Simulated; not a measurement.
Related calculations, starting from LiMgBN2 (I-4m2).

```
Li Mg B N
1.0
    -1.90966    1.90966    4.44352
     1.90966   -1.90966    4.44352
     1.90966    1.90966   -4.44352
Li Mg B N
1 1 1 2
Direct
  0.25000 0.75000 0.50000
  0.75000 0.25000 0.50000
  0.50000 0.50000 0.00000
  0.65126 0.65126 0.00000
  0.34874 0.34874 0.00000
```

The cell and positions are those that the Materials Project relaxed with its own functionals (PBE, PBE+U or r2SCAN), kept fixed.

Gaps on one mesh (6×6×6 mesh, 270 empty bands, screening to 150 eV, PAW set soft_1 files) as the start is changed. Program: an electronic-structure code.

```
                         run  exact-exchange fraction  start gap (eV)  G0W0 gap (eV)
                         PBE                        0           2.603          4.291
PBE with 35 % exact exchange                     0.35           5.186          5.329
PBE with 40 % exact exchange                      0.4           5.567          5.453
PBE with 50 % exact exchange                      0.5           6.337          5.687
PBE with 90 % exact exchange                      0.9           9.499          6.469
```

Question: Fit the last column against the exact-exchange fraction by a straight line and predict the withheld run, PBE with 30 % exact exchange (exact-exchange fraction = 0.3). How good is the prediction?

Least squares: the means are x = 0.43 and y = 5.446 eV; Σ(x − x̄)(y − ȳ) = 1.003 and Σ(x − x̄)² = 0.418, so the slope is 2.4.

G0W0: 4.413 +2.4004 x eV, with an r.m.s. residual of 0.093 eV. It predicts 5.134 eV; the run gave 5.199 eV, a miss of +0.065 eV, 3 % of the range of the series. The prediction is good.

The start's gap rises by 7.67 eV per unit and the G0W0 gap by 2.40 eV, 31 % of it: G0W0 removes part of the dependence on its start, not all.

Limits: not at the basis limit.

Measured cost of this study's runs, whether or not they are used above (G0W0, LiMgBN2, 5 atoms, k-mesh 6×6×6, cutoff 420 eV, 270 empty bands, screening cutoff 150 eV, contour deformation), all on 1 × NVIDIA H100 80GB HBM3 (shared by up to 6 runs) with 2 threads of AMD EPYC 7R13 (Zen 3), shared host:

| level | runs | wall time |
| --- | --- | --- |
| PBE | 1 | 82 s |
| PBE-type hybrid | 5 | 90 s to 2 min each |

[Paths, hosts, dates, memory and timing lines, banners, echoed tables and standing remarks are left out of the program output.]

[Logs are printed without paths, hosts, clocks, repeated set-up lines and the standing remarks that a program may print on its own settings, such as how far it seeks lower states.]

[Runs of the session that timed out or met a known fault of the program may be left out.]

[Cells called generated may have been cut or substituted from an entry of the Crystallography Open Database or the Materials Project.]

[Hosts, paths, dates, database ids (printed as entryN), source tags and the programs' standing remarks are cut or masked in the printed files.]
